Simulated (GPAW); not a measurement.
Planning a run of GPAW 26.7.0 on WS2 (P6_3/mmc). The input:

```python
import json
import numpy as np
from gpaw.mpi import world
from gpaw.response.g0w0 import G0W0

gw = G0W0('full.gpw',
    filename='gw',
    kpts=[0, 4, 8],
    bands=(24, 28),
    ecut=70,
    nbands=141,
    integrate_gamma='WS',
    ppa=True)
gw.calculate()
res = {mode: {k: v for k, v in r.items() if k != 'sigma_eskwn'}
       for mode, r in gw.all_results.items()}

if world.rank == 0:
    with open('result.json', 'w') as f:
        json.dump(res, f, default=lambda x: x.tolist())
```

```sh
mpirun -n 8 gpaw python run.py
```

The stored states that it reads are on a 6×6×2 mesh. Symmetry: P6_3/mmc, No. 194, hexagonal system. The conventional cell has a = 3.153 Å, b = 3.153 Å, c = 12.323 Å, α = 90.00°, β = 90.00°, γ = 120.00°. Nearest to W lie 6 S at 2.40 Å. S has 3 W at 2.40 Å nearest. Farther neighbours and most contacts between anions are not listed.

**Question.** How long will it take on 8 MPI ranks of Arm Neoverse V2, shared host, and how much memory?

It took 76 s; on shared hardware allow 38 s to 2.5 min. Peak host memory was 2.9 GiB.

The screening grows as filled bands × empty bands × pairs of k points, times the square of the screening basis for the matrix.

[Paths, hosts, dates, memory and timing lines, banners, echoed tables and standing remarks are left out of the program output.]

[Logs are printed without paths, hosts, clocks, repeated set-up lines and the standing remarks that a program may print on its own settings, such as how far it seeks lower states.]

[Runs of the session that timed out or met a known fault of the program may be left out.]

[Hosts, paths, dates, database ids (printed as entryN), source tags and the programs' standing remarks are cut or masked in the printed files.]
